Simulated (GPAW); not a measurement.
An input for GPAW 26.7.0 (KBr (Fm-3m)):

```python
import json
import numpy as np
from gpaw.mpi import world
from gpaw.response.g0w0 import G0W0

gw = G0W0('full.gpw',
    filename='gw',
    kpts=[0],
    bands=(6, 10),
    ecut=105,
    nbands=175,
    integrate_gamma='WS',
    ppa=True,
    xc='rALDA',
    fxc_mode='GWG')
gw.calculate()
res = {mode: {k: v for k, v in r.items() if k != 'sigma_eskwn'}
       for mode, r in gw.all_results.items()}

if world.rank == 0:
    with open('result.json', 'w') as f:
        json.dump(res, f, default=lambda x: x.tolist())
```

```sh
mpirun -n 4 gpaw python run.py
```

The stored states that it reads are on a 4×4×4 mesh. Symmetry: Fm-3m, No. 225, cubic system. Conventional cell: a = 6.600 Å, b = 6.600 Å, c = 6.600 Å, α = 90.00°, β = 90.00°, γ = 90.00°. Nearest to K lie 6 Br at 3.30 Å. Nearest to Br lie 6 K at 3.30 Å. Farther neighbours and most contacts between anions are not listed.

Question: Estimate wall time and host memory on 4 MPI ranks of AMD EPYC 9R45, shared host.

It took 74 s; on shared hardware allow 37 s to 2.5 min. Peak host memory was 3.1 GiB.

The screening grows as filled bands × empty bands × pairs of k points, times the square of the screening basis for the matrix.

[Paths, hosts, dates, memory and timing lines, banners, echoed tables and standing remarks are left out of the program output.]

[Logs are printed without paths, hosts, clocks, repeated set-up lines and the standing remarks that a program may print on its own settings, such as how far it seeks lower states.]

[Runs of the session that timed out or met a known fault of the program may be left out.]

[Hosts, paths, dates, database ids (printed as entryN), source tags and the programs' standing remarks are cut or masked in the printed files.]
